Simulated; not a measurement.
# The valence band of VGe3 as photoemission sees it

What would valence photoemission of VGe3 look like, and what sets its shape?

Main program and level: unnamed code; DFT, PBE, plane-wave PAW, default files, scalar-relativistic, in the first sound run; inputs show where later runs differ.

This is a report of a sequence of runs, with most program output left out.

The database entry behind the starting cell is an old determination (1944), so it need not match the best structure at ambient conditions.

## Step 1: The starting structure

The structure is cubic, space group Pm-3n (No. 223). Conventional cell: a = 4.768 Å, b = 4.768 Å, c = 4.768 Å, α = 90.00°, β = 90.00°, γ = 90.00°. Nearest to Ge lie 2 Ge at 2.38 Å and 4 V at 2.67 Å. Nearest to V lie 12 Ge at 2.67 Å. Farther neighbours are not listed.

## Step 2: Self-consistent run, DOS and bands

The base run gives the projected DOS, from which the spectra are built. The DOS is taken on a denser mesh than the density.

Contents of input.yaml:

```yaml
crystal:
  lattice:
    - [4.768, 0.0, 0.0]
    - [0.0, 4.768, 0.0]
    - [0.0, 0.0, 4.768]
  atoms:
    - { symbol: Ge, position: [0.0, 0.5, 0.25] }
    - { symbol: Ge, position: [0.0, 0.5, 0.75] }
    - { symbol: Ge, position: [0.5, 0.25, 0.0] }
    - { symbol: Ge, position: [0.75, 0.0, 0.5] }
    - { symbol: Ge, position: [0.5, 0.75, 0.0] }
    - { symbol: Ge, position: [0.25, 0.0, 0.5] }
    - { symbol: V, position: [0.5, 0.5, 0.5], spin: 2.0 }
    - { symbol: V, position: [0.0, 0.0, 0.0], spin: 2.0 }
magnetization:
  spin_polarized: true
kpoints:
  mp_grid: { grid: [8, 8, 8] }
  band_path:
    path:
      - [[0.0, 0.0, 0.0], [0.0, 0.5, 0.0], [0.5, 0.5, 0.0], [0.0, 0.0, 0.0], [0.5, 0.5, 0.5], [0.0, 0.5, 0.0]]
      - [[0.5, 0.5, 0.5], [0.5, 0.5, 0.0]]
    npoints: 15
scf:
  occupations: { method: fermi_dirac, width: 0.05 }
  n_extra_bands: 20
hamiltonian:
  xc: pbe
  pseudopotentials: { kind: paw }
output:
  forces: true
  stress: true
  dos:
    projected: true
    de: 0.05
    e_range: [-30, 12]
    nscf_kmesh: { grid: [12, 12, 12] }
  fatbands: true
```

Command:

```sh
dft run input.yaml --threads 4 --pin off --max-ram 12288MiB --backend cpu --events-out ev --progress --plain --runs-dir out
```

Run time: 37 s. Hardware: 4 threads of AMD EPYC 9R14 (Zen 4), shared host; peak memory 0.99 GiB; 1.9 min of CPU time.

Numbers from this step:

| Property | Result |
| --- | --- |
| free energy | -31591.2874 eV |
| energy at zero smearing | -31591.2682 eV |
| smearing term TS | 0.03848 eV |
| Fermi energy | 16.91 eV |
| magnetization | 2.621 μB |
| absolute magnetization | 2.881 μB |
| site moments | -0.003177, -0.003177, -0.003177, -0.003177, -0.003177, -0.003177, 1.096, 1.096 μB |
| symmetry operations | 48 |
| pressure | 28.48 GPa |
| zero of energy | Fermi level |
| share of occupied states in no projected shell | 0.0043 of the occupied states in the window |
| DOS at the Fermi level | 4.522 states/eV/cell |

The electronic bands at the labelled points (eV, zero at the Fermi level; # counts the bands kept):

| point | up #18 | up #19 | up #20 | up #21 | down #15 | down #16 | down #17 | down #18 |
| --- | --- | --- | --- | --- | --- | --- | --- | --- |
| Γ | -0.99 | 0.73 | 0.73 | 0.73 | -2.50 | -0.02 | -0.02 | -0.02 |
| 0.53 of the way | -0.56 | -0.10 | 0.36 | 0.36 | -0.52 | -0.52 | 0.09 | 0.14 |
| X | -0.34 | 1.16 | 1.16 | 1.16 | 0.03 | 0.03 | 0.37 | 0.37 |
| 0.53 of the way | -0.33 | 1.04 | 1.04 | 1.50 | -0.43 | -0.21 | 0.55 | 0.68 |
| M | -0.34 | 0.85 | 1.74 | 1.86 | 0.15 | 0.15 | 0.60 | 0.82 |
| 0.53 of the way | -0.51 | 0.09 | 0.17 | 0.77 | -0.79 | -0.51 | 0.03 | 0.27 |
| Γ | -0.99 | 0.73 | 0.73 | 0.73 | -2.50 | -0.02 | -0.02 | -0.02 |
| 0.47 of the way | -0.67 | -0.67 | 0.99 | 0.99 | -0.50 | -0.50 | 0.21 | 0.21 |
| R | -0.78 | 2.10 | 2.10 | 2.10 | 0.07 | 0.07 | 0.07 | 0.07 |
| 0.47 of the way | -0.55 | 0.70 | 0.70 | 1.69 | -0.21 | -0.21 | 0.49 | 0.49 |
| X | -0.34 | 1.16 | 1.16 | 1.16 | 0.03 | 0.03 | 0.37 | 0.37 |
| jump to R | -0.78 | 2.10 | 2.10 | 2.10 | 0.07 | 0.07 | 0.07 | 0.07 |
| 0.47 of the way | -0.52 | 1.14 | 1.34 | 1.50 | 0.33 | 0.37 | 0.39 | 0.39 |
| M | -0.34 | 0.85 | 1.74 | 1.86 | 0.15 | 0.15 | 0.60 | 0.82 |

Of the projections kept (Ge s, Ge p, V s, V d, not projected), the largest for each band there; the rest of the weight can lie on other orbitals:

| point | up #18 | up #19 | up #20 | up #21 | down #15 | down #16 | down #17 | down #18 |
| --- | --- | --- | --- | --- | --- | --- | --- | --- |
| Γ | V d 0.84 | Ge p 0.87 | Ge p 0.87 | Ge p 0.87 | Ge s 0.61 | V d 0.78 | V d 0.78 | V d 0.78 |
| X | V d 0.59 | V d 0.85 | V d 0.85 | V d 0.47 | Ge p 0.67 | Ge p 0.67 | Ge p 0.50 | Ge p 0.50 |
| M | V d 0.98 | Ge p 0.65 | V d 0.73 | Ge p 0.43 | V d 0.75 | V d 0.75 | V d 0.91 | V d 0.97 |
| Γ | V d 0.84 | Ge p 0.87 | Ge p 0.87 | Ge p 0.87 | Ge s 0.61 | V d 0.78 | V d 0.78 | V d 0.78 |
| R | V d 0.78 | Ge p 0.65 | Ge p 0.65 | Ge p 0.65 | V d 0.68 | V d 0.68 | V d 0.68 | V d 0.68 |
| X | V d 0.59 | V d 0.85 | V d 0.85 | V d 0.47 | Ge p 0.67 | Ge p 0.67 | Ge p 0.50 | Ge p 0.50 |

The DOS has structure finer than the step of the table below, so its rows give means over 1 eV, whole bins alone (the curve runs from -26.7 to 7.28 eV). Peaks (eV: height): total -24.8: 244; Ge 4p -5.9: 2.42, -3.8: 2.66, -2.9: 3.59, 5.8: 3.80; V 3d -0.5: 5.90, 0.5: 3.70, 1.4: 3.84, 2.0: 4.29; Ge 4s -12.2: 1.10, -10.7: 1.29, -6.8: 1.53, 1.0: 1.10; V 4p* -0.5: 0.208, 3.1: 0.346, 4.6: 0.536, 5.8: 0.531.

* holds the states left over by the projection beside any projected weight of its own. The DOS by E, zero at the Fermi level; means over each step; values in states/eV/cell:

| E (eV) | total | Ge 4p | V 3d | Ge 4s | V 4p* | V 4s | Ge 3d |
| --- | --- | --- | --- | --- | --- | --- | --- |
| -26 | 0 | 0 | 0 | 0 | 0 | 0 | 0 |
| -25 | 60.0 | 0.0435 | 0.0104 | 0.0170 | 0.00461 | 0.00580 | 59.9 |
| -24 | 0 | 0 | 0 | 0 | 0 | 0 | 0 |
| -23 | 0 | 0 | 0 | 0 | 0 | 0 | 0 |
| -22 | 0 | 0 | 0 | 0 | 0 | 0 | 0 |
| -21 | 0 | 0 | 0 | 0 | 0 | 0 | 0 |
| -20 | 0 | 0 | 0 | 0 | 0 | 0 | 0 |
| -19 | 0 | 0 | 0 | 0 | 0 | 0 | 0 |
| -18 | 0 | 0 | 0 | 0 | 0 | 0 | 0 |
| -17 | 0 | 0 | 0 | 0 | 0 | 0 | 0 |
| -16 | 0 | 0 | 0 | 0 | 0 | 0 | 0 |
| -15 | 0.164 | 0.0169 | 5.7e-5 | 0.100 | 2.1e-4 | 0.0467 | 0 |
| -14 | 0.751 | 0.190 | 0.00213 | 0.428 | 0.00328 | 0.126 | 0.00100 |
| -13 | 1.18 | 0.420 | 0.0103 | 0.650 | 0.00984 | 0.0895 | 0.00210 |
| -12 | 1.56 | 0.602 | 0.0280 | 0.877 | 0.0187 | 0.0335 | 0.00368 |
| -11 | 1.66 | 0.690 | 0.0819 | 0.839 | 0.0134 | 0.0325 | 0.00361 |
| -10 | 1.53 | 0.616 | 0.0996 | 0.789 | 0.0111 | 0.0129 | 0.00348 |
| -9 | 1.33 | 0.590 | 0.0898 | 0.616 | 0.00886 | 0.0219 | 0.00243 |
| -8 | 1.80 | 0.829 | 0.117 | 0.794 | 0.0141 | 0.0447 | 0.00322 |
| -7 | 1.97 | 0.755 | 0.155 | 1.02 | 0.0246 | 0.0189 | 0.00414 |
| -6 | 1.66 | 1.24 | 0.149 | 0.217 | 0.0165 | 0.0414 | 0.00252 |
| -5 | 2.60 | 1.73 | 0.319 | 0.453 | 0.0337 | 0.0673 | 0.00464 |
| -4 | 3.02 | 1.96 | 0.504 | 0.438 | 0.0491 | 0.0639 | 0.00552 |
| -3 | 3.74 | 2.37 | 0.980 | 0.276 | 0.0705 | 0.0373 | 0.00670 |
| -2 | 3.89 | 1.74 | 1.72 | 0.301 | 0.0811 | 0.0388 | 0.00621 |
| -1 | 4.49 | 1.26 | 2.69 | 0.350 | 0.115 | 0.0685 | 0.00468 |
| 0 | 5.12 | 1.53 | 2.91 | 0.430 | 0.172 | 0.0678 | 0.00484 |
| 1 | 4.26 | 0.994 | 2.45 | 0.674 | 0.121 | 0.0193 | 0.00313 |
| 2 | 5.13 | 1.27 | 2.90 | 0.685 | 0.204 | 0.0631 | 0.00362 |
| 3 | 4.90 | 2.00 | 1.85 | 0.525 | 0.306 | 0.215 | 0.00380 |
| 4 | 3.68 | 1.92 | 0.946 | 0.342 | 0.309 | 0.159 | 0.00248 |
| 5 | 4.54 | 2.68 | 0.866 | 0.265 | 0.451 | 0.282 | 0.00229 |
| 6 | 4.94 | 3.26 | 0.571 | 0.173 | 0.493 | 0.437 | 0.00200 |

Sums over each group's atoms; a table of it gives point samples, which can step over narrow peaks. DOS of the group against E, zero at the Fermi level; values in states/eV:

| E (eV) | Ge1: Ge 4p | V7: V 3d | Ge1: Ge 4s | V7: V 4s | Ge1: Ge 3d |
| --- | --- | --- | --- | --- | --- |
| -25.0 | 0.0910 | 0.0209 | 0.0201 | 0.0146 | 109 |
| -22.5 | 0 | 0 | 0 | 0 | 0 |
| -20.0 | 0 | 0 | 0 | 0 | 0 |
| -17.5 | 0 | 0 | 0 | 0 | 0 |
| -15.0 | 0.00445 | 7.1e-6 | 0.0536 | 0.0278 | 0 |
| -12.5 | 0.558 | 0.0175 | 0.817 | 0.0647 | 0.00304 |
| -10.0 | 0.579 | 0.0923 | 0.733 | 0.0106 | 0.00320 |
| -7.5 | 0.910 | 0.135 | 0.959 | 0.0407 | 0.00387 |
| -5.0 | 1.84 | 0.336 | 0.489 | 0.0785 | 0.00510 |
| -2.5 | 1.62 | 1.03 | 0.183 | 0.0191 | 0.00518 |
| 0.0 | 1.49 | 2.29 | 0.384 | 0.0711 | 0.00444 |
| 2.5 | 1.69 | 2.32 | 0.614 | 0.182 | 0.00403 |
| 5.0 | 2.59 | 0.960 | 0.223 | 0.303 | 0.00225 |

Simulated valence spectra by photon energy, shown to 13 eV, since a deeper line would dwarf them at some energies; the 100 % can be that line's tail at the edge; this run's widths, added to any smearing of the DOS itself: Gaussian 0.2 eV, Lorentzian 0.2 eV plus 0.03 an eV of depth. Table of intensity by binding energy, zero at the Fermi level; values in % of the maximum within 13 eV:

| binding energy (eV) | 21.2 eV | 40.8 eV | 1486.7 eV | 8047.8 eV |
| --- | --- | --- | --- | --- |
| -1.0 | 2.17 | 2.00 | 4.88 | 2.62 |
| -0.5 | 4.86 | 4.55 | 8.20 | 4.99 |
| 0.0 | 35.8 | 33.5 | 47.0 | 33.6 |
| 0.5 | 96.2 | 95.7 | 99.1 | 63.8 |
| 1.0 | 62.9 | 60.9 | 73.8 | 51.3 |
| 1.5 | 46.9 | 41.7 | 68.9 | 51.1 |
| 2.0 | 54.0 | 46.1 | 80.6 | 56.2 |
| 2.5 | 43.1 | 32.7 | 74.5 | 50.7 |
| 3.0 | 43.9 | 28.6 | 90.9 | 64.9 |
| 3.5 | 32.8 | 20.1 | 79.6 | 63.2 |
| 4.0 | 28.5 | 15.8 | 81.5 | 70.6 |
| 4.5 | 20.6 | 10.8 | 66.7 | 61.0 |
| 5.0 | 21.8 | 10.5 | 73.3 | 67.3 |
| 5.5 | 20.0 | 9.02 | 67.8 | 60.3 |
| 6.0 | 15.4 | 6.20 | 55.5 | 48.6 |
| 6.5 | 7.91 | 4.25 | 45.2 | 52.9 |
| 7.0 | 10.7 | 6.05 | 76.2 | 99.6 |
| 7.5 | 10.4 | 5.35 | 73.2 | 93.1 |
| 8.0 | 9.52 | 4.73 | 65.5 | 81.3 |
| 8.5 | 8.16 | 4.12 | 57.6 | 70.9 |
| 9.0 | 7.20 | 3.74 | 53.6 | 66.1 |
| 9.5 | 6.67 | 3.57 | 53.3 | 66.4 |
| 10.0 | 7.11 | 3.88 | 60.5 | 76.8 |
| 10.5 | 8.35 | 4.50 | 74.2 | 95.7 |
| 11.0 | 6.22 | 3.57 | 65.3 | 82.6 |
| 11.5 | - | 2.37 | 53.2 | 66.5 |
| 12.0 | - | 2.34 | 63.2 | 80.8 |
| 12.5 | - | 2.02 | 60.2 | 76.2 |

Maxima picked by a test of local sharpness, so broad peaks and shoulders can be missing; peaks within 0.45 eV of a curve's cut are left out. Valence peaks, by row:

| photon energy (eV) | binding energy (eV) | height (% of the maximum within 13 eV) | main shell | its share (%) |
| --- | --- | --- | --- | --- |
| 21.2 | 10.6 | 8.41 | Ge 4p | 71.5 |
| 21.2 | 5 | 21.8 | Ge 4p | 64.98 |
| 21.2 | 2.85 | 46.17 | V 3d | 54.36 |
| 21.2 | 1.85 | 56.27 | V 3d | 73.62 |
| 21.2 | 0.6 | 100 | V 3d | 87.01 |
| 40.8 | 24.9 | 84.53 | Ge 3d | 99.73 |
| 40.8 | 10.55 | 4.517 | V 3d | 60.86 |
| 40.8 | 6.95 | 6.112 | V 3d | 70.67 |
| 40.8 | 1.85 | 48.69 | V 3d | 95.97 |
| 40.8 | 0.6 | 100 | V 3d | 98.14 |
| 1487 | 24.9 | 4925 | Ge 3d | 99.97 |
| 1487 | 12.15 | 64.48 | Ge 4s | 64.35 |
| 1487 | 10.65 | 75.76 | Ge 4s | 64.05 |
| 1487 | 7.05 | 76.56 | Ge 4s | 64.83 |
| 1487 | 5 | 73.42 | Ge 4p | 57.2 |
| 1487 | 3.8 | 86.22 | Ge 4p | 61.62 |
| 1487 | 2.9 | 93.12 | Ge 4p | 67.55 |
| 1487 | 1.85 | 82.69 | Ge 4p | 52.82 |
| 1487 | 0.55 | 100 | Ge 4p | 38.15 |
| 8048 | 24.9 | 461.5 | Ge 3d | 99.65 |
| 8048 | 12.15 | 82.66 | Ge 4s | 87.96 |
| 8048 | 10.65 | 97.6 | Ge 4s | 87.13 |
| 8048 | 7.05 | 100 | Ge 4s | 86.98 |
| 8048 | 4.95 | 67.39 | Ge 4s | 60.84 |
| 8048 | 3.85 | 72.56 | Ge 4s | 54.81 |
| 8048 | 2.95 | 65.78 | Ge 4p | 55.39 |
| 8048 | 1.85 | 58.44 | Ge 4s | 52.54 |
| 8048 | 0.4 | 64.86 | Ge 4s | 59.88 |

The intensity has structure finer than the step of the table below, so its rows give means over 1 eV, whole bins alone (the curve runs from -26.7 to 1.38 eV). Peaks (eV: height): Ge K-beta valence -3.2: 100.0; Ge L3-N1 -10.6: 99.9, -7.3: 99.3; V L-alpha -0.6: 99.6.

Shapes are the site's partial DOS without matrix elements, which overweights lines from ligand s bands. The intensity by emission energy less the core level's binding energy, zero at the Fermi level; means over each step; values in % of the unpolarised maximum:

| emission energy less the core level's binding energy (eV) | Ge K-beta valence | Ge L3-N1 | V L-alpha |
| --- | --- | --- | --- |
| -26 | 1.25 | 1.06 | 0.0619 |
| -25 | 1.55 | 1.51 | 0.166 |
| -24 | 1.51 | 1.26 | 0.0805 |
| -23 | 1.45 | 1.19 | 0.0435 |
| -22 | 1.54 | 1.33 | 0.0398 |
| -21 | 1.73 | 1.58 | 0.0418 |
| -20 | 2.03 | 1.96 | 0.0461 |
| -19 | 2.45 | 2.54 | 0.0524 |
| -18 | 3.07 | 3.47 | 0.0610 |
| -17 | 4.05 | 5.20 | 0.0729 |
| -16 | 5.80 | 9.36 | 0.0907 |
| -15 | 9.28 | 23.2 | 0.124 |
| -14 | 15.4 | 48.2 | 0.223 |
| -13 | 23.2 | 72.3 | 0.481 |
| -12 | 29.7 | 87.0 | 0.975 |
| -11 | 34.8 | 93.3 | 2.19 |
| -10 | 37.8 | 91.1 | 2.75 |
| -9 | 40.9 | 81.5 | 2.75 |
| -8 | 47.1 | 91.0 | 3.47 |
| -7 | 54.3 | 90.9 | 4.28 |
| -6 | 68.7 | 54.6 | 5.26 |
| -5 | 84.1 | 53.1 | 9.14 |
| -4 | 94.8 | 50.2 | 14.8 |
| -3 | 98.7 | 39.8 | 27.5 |
| -2 | 86.7 | 38.0 | 44.5 |
| -1 | 68.9 | 40.1 | 68.6 |
| 0 | 46.0 | 26.9 | 42.3 |

Recipe: projected DOS times atomic cross section and asymmetry factor (unpolarised light, 54.7° from the beam), occupied states only, Fermi edge at 300 K, a Lorentzian width of 0.2 eV growing by 0.03 eV per eV of binding energy, and a resolution of 0.2 eV. Curves are cut 10 eV under the photon energy, above any shell that the free atom's threshold puts out of reach, or at the lower edge of the window: 11.2 eV at 21.2 eV, 26.8 eV at 40.8 eV, 26.8 eV at 1486.7 eV and 26.8 eV at 8047.8 eV. A star in tables and legends marks shells that hold the states left over by the projection (0.4 % of the filled ones), a stand-in for orbitals that the files don't project on. Matrix elements of the solid and inelastic losses aren't modelled, nor non-dipole terms, which matter above 3 keV.

How the area divides among the shells (%):

| shell | 21.2 eV | 40.8 eV | 1486.7 eV | 8047.8 eV |
| --- | --- | --- | --- | --- |
| Ge 4s | 0.1 | 2.3 | 4.9 | 43.5 |
| Ge 4p | 38.8 | 3.6 | 4.6 | 13.3 |
| Ge 3d | 0.0 | 35.5 | 89.4 | 41.9 |
| V 3d | 61.0 | 58.3 | 0.9 | 0.3 |

At this lattice the functional leaves a pressure of 28.5 GPa, which widens the bands against the functional's own equilibrium. At the Fermi level the DOS is 4.52 states/eV a cell, and on the broadened curves V 3d holds 53 % of the total there.

## Step 3: With spin–orbit coupling

This step: DFT, PBE, plane-wave PAW, default files, with spin-orbit coupling.

Spin–orbit coupling splits and shifts levels of heavy atoms, so the bands are solved again with spinors.

input.yaml, as its differences from that of step 2:

```diff
@@ -12,6 +12,7 @@
     - { symbol: Ge, position: [0.25, 0.0, 0.5] }
-    - { symbol: V, position: [0.5, 0.5, 0.5], spin: 2.0 }
-    - { symbol: V, position: [0.0, 0.0, 0.0], spin: 2.0 }
+    - { symbol: V, position: [0.5, 0.5, 0.5], spin: 2.0, spin_axis: [0, 0, 1] }
+    - { symbol: V, position: [0.0, 0.0, 0.0], spin: 2.0, spin_axis: [0, 0, 1] }
 magnetization:
-  spin_polarized: true
+  noncollinear: true
+  spin_orbit: true
 kpoints:
@@ -25,6 +26,6 @@
   occupations: { method: fermi_dirac, width: 0.05 }
-  n_extra_bands: 20
+  n_extra_bands: 40
 hamiltonian:
   xc: pbe
-  pseudopotentials: { kind: paw }
+  pseudopotentials: { kind: paw_fr }
 output:
@@ -37,2 +38,3 @@
     nscf_kmesh: { grid: [12, 12, 12] }
+    method: { smearing: { sigma: 0.08, scheme: gaussian } }
   fatbands: true
```

The job ended after 7.2 min (4 threads; peak memory 3.5 GiB).

This step gave:

| Property | Result |
| --- | --- |
| free energy | -31592.0726 eV |
| energy at zero smearing | -31592.0534 eV |
| smearing term TS | 0.03853 eV |
| magnetization | 2.612 μB |
| absolute magnetization | 2.873 μB |
| symmetry operations | 8 |
| pressure | 28.45 GPa |
| DOS at the Fermi level | 4.969 states/eV/cell |

Electronic bands along the path, in eV, zero at the Fermi level; # counts the bands kept:

| point | #31 | #32 | #33 | #34 | #35 | #36 | #37 | #38 |
| --- | --- | --- | --- | --- | --- | --- | --- | --- |
| Γ | -1.00 | -0.99 | -0.97 | -0.04 | -0.02 | 0.00 | 0.68 | 0.72 |
| 0.53 of the way | -0.57 | -0.56 | -0.50 | -0.50 | -0.10 | 0.08 | 0.14 | 0.15 |
| X | -0.35 | -0.35 | 0.03 | 0.03 | 0.37 | 0.37 | 1.16 | 1.17 |
| 0.53 of the way | -0.46 | -0.42 | -0.33 | -0.21 | 0.55 | 0.68 | 1.04 | 1.05 |
| M | -0.52 | -0.34 | 0.14 | 0.16 | 0.60 | 0.82 | 0.85 | 0.89 |
| 0.53 of the way | -0.79 | -0.75 | -0.51 | -0.50 | 0.03 | 0.09 | 0.17 | 0.27 |
| Γ | -1.00 | -0.99 | -0.97 | -0.04 | -0.02 | 0.00 | 0.68 | 0.72 |
| 0.47 of the way | -0.69 | -0.67 | -0.66 | -0.50 | -0.49 | 0.20 | 0.23 | 0.23 |
| R | 0.06 | 0.06 | 0.07 | 0.07 | 0.07 | 0.07 | 2.09 | 2.09 |
| 0.47 of the way | -0.55 | -0.55 | -0.21 | -0.21 | 0.49 | 0.49 | 0.70 | 0.71 |
| X | -0.35 | -0.35 | 0.03 | 0.03 | 0.37 | 0.37 | 1.16 | 1.17 |
| jump to R | 0.06 | 0.06 | 0.07 | 0.07 | 0.07 | 0.07 | 2.09 | 2.09 |
| 0.47 of the way | -0.52 | -0.52 | 0.33 | 0.37 | 0.38 | 0.40 | 1.14 | 1.34 |
| M | -0.52 | -0.34 | 0.14 | 0.16 | 0.60 | 0.82 | 0.85 | 0.89 |

Of the projections kept (Ge s, Ge p, V s, V d, not projected), the largest for each band there; the rest of the weight can lie on other orbitals:

| point | #31 | #32 | #33 | #34 | #35 | #36 | #37 | #38 |
| --- | --- | --- | --- | --- | --- | --- | --- | --- |
| Γ | V d 0.84 | V d 0.84 | V d 0.84 | V d 0.78 | V d 0.78 | V d 0.78 | Ge p 0.87 | Ge p 0.87 |
| X | V d 0.59 | V d 0.59 | Ge p 0.66 | Ge p 0.66 | Ge p 0.50 | Ge p 0.50 | V d 0.66 | V d 0.85 |
| M | V d 0.93 | V d 0.98 | V d 0.74 | V d 0.75 | V d 0.91 | V d 0.97 | Ge p 0.65 | Ge p 0.66 |
| Γ | V d 0.84 | V d 0.84 | V d 0.84 | V d 0.78 | V d 0.78 | V d 0.78 | Ge p 0.87 | Ge p 0.87 |
| R | V d 0.67 | V d 0.67 | V d 0.68 | V d 0.68 | V d 0.68 | V d 0.68 | Ge p 0.64 | Ge p 0.64 |
| X | V d 0.59 | V d 0.59 | Ge p 0.66 | Ge p 0.66 | Ge p 0.50 | Ge p 0.50 | V d 0.66 | V d 0.85 |

Simulated valence spectra by photon energy, shown to 13 eV, since a deeper line would dwarf them at some energies; the 100 % can be that line's tail at the edge; this run's widths, added to any smearing of the DOS itself: Gaussian 0.6 eV, Lorentzian 0.05 eV plus 0.03 an eV of depth. Table of intensity by binding energy, zero at the Fermi level; values in % of the maximum within 13 eV:

| binding energy (eV) | 21.2 eV | 150 eV | 1486.7 eV | 5414.7 eV | 5950 eV |
| --- | --- | --- | --- | --- | --- |
| -1.0 | 0.844 | 1.63 | 2.81 | 1.50 | 1.43 |
| -0.5 | 3.83 | 4.47 | 6.47 | 4.47 | 4.33 |
| 0.0 | 39.5 | 38.6 | 47.9 | 38.3 | 37.3 |
| 0.5 | 97.0 | 96.7 | 98.8 | 73.9 | 71.9 |
| 1.0 | 71.9 | 71.1 | 79.1 | 61.5 | 59.9 |
| 1.5 | 50.9 | 47.4 | 69.6 | 57.5 | 56.0 |
| 2.0 | 55.8 | 49.5 | 79.4 | 63.6 | 61.6 |
| 2.5 | 48.4 | 39.0 | 80.8 | 65.2 | 62.9 |
| 3.0 | 44.1 | 31.8 | 88.1 | 74.2 | 71.7 |
| 3.5 | 35.6 | 24.7 | 83.0 | 75.4 | 73.2 |
| 4.0 | 29.5 | 19.7 | 81.6 | 79.7 | 77.8 |
| 4.5 | 22.8 | 15.1 | 71.6 | 73.0 | 71.6 |
| 5.0 | 21.1 | 13.8 | 69.6 | 71.7 | 70.3 |
| 5.5 | 19.9 | 12.3 | 65.6 | 65.6 | 64.1 |
| 6.0 | 16.2 | 9.75 | 56.2 | 55.9 | 54.7 |
| 6.5 | 9.70 | 8.50 | 53.1 | 65.4 | 65.1 |
| 7.0 | 10.5 | 10.5 | 73.7 | 98.5 | 98.5 |
| 7.5 | 10.5 | 9.90 | 71.5 | 93.7 | 93.6 |
| 8.0 | 9.84 | 9.20 | 65.0 | 83.6 | 83.4 |
| 8.5 | 8.49 | 8.39 | 57.3 | 73.1 | 72.9 |
| 9.0 | 7.54 | 8.04 | 53.5 | 68.5 | 68.4 |
| 9.5 | 7.04 | 8.10 | 53.7 | 69.4 | 69.4 |
| 10.0 | 7.50 | 8.91 | 60.9 | 79.9 | 79.9 |
| 10.5 | 8.42 | 10.0 | 72.0 | 95.3 | 95.3 |
| 11.0 | 6.41 | 9.22 | 66.7 | 87.3 | 87.3 |
| 11.5 | - | 7.86 | 56.1 | 73.0 | 73.0 |
| 12.0 | - | 8.09 | 61.5 | 81.1 | 81.1 |
| 12.5 | - | 7.91 | 58.9 | 76.9 | 77.0 |

Spectra as before, but with a recipe of its own (widths, and in some runs the light), which changes peak heights and what is resolved: Gaussian 0.6 eV, Lorentzian 0.05 eV plus 0.03 times the binding energy, unpolarised light, analyser at 54.7°, Fermi edge at 20 K; some photon energies differ too.

The two runs compared:

| quantity | this run | base run | difference |
| --- | --- | --- | --- |
| DOS at the Fermi level (states/eV/cell) | 4.9688 | 4.5224 | 0.446 |

(Continued in part 2 of 3.)

[Logs are printed without paths, hosts, clocks, repeated set-up lines and the standing remarks that a program may print on its own settings, such as how far it seeks lower states.]

[Hosts, paths, dates, database ids (printed as entryN), source tags and the programs' standing remarks are cut or masked in the printed files.]

[Maps of the electrostatic potential energy from the program leave out the sawtooth potential of an applied field or a dipole correction, so their vacuum need not be flat; work functions include it.]

[Peak lists hold at most the 14 tallest peaks of each spectrum; further lines can be left out.]
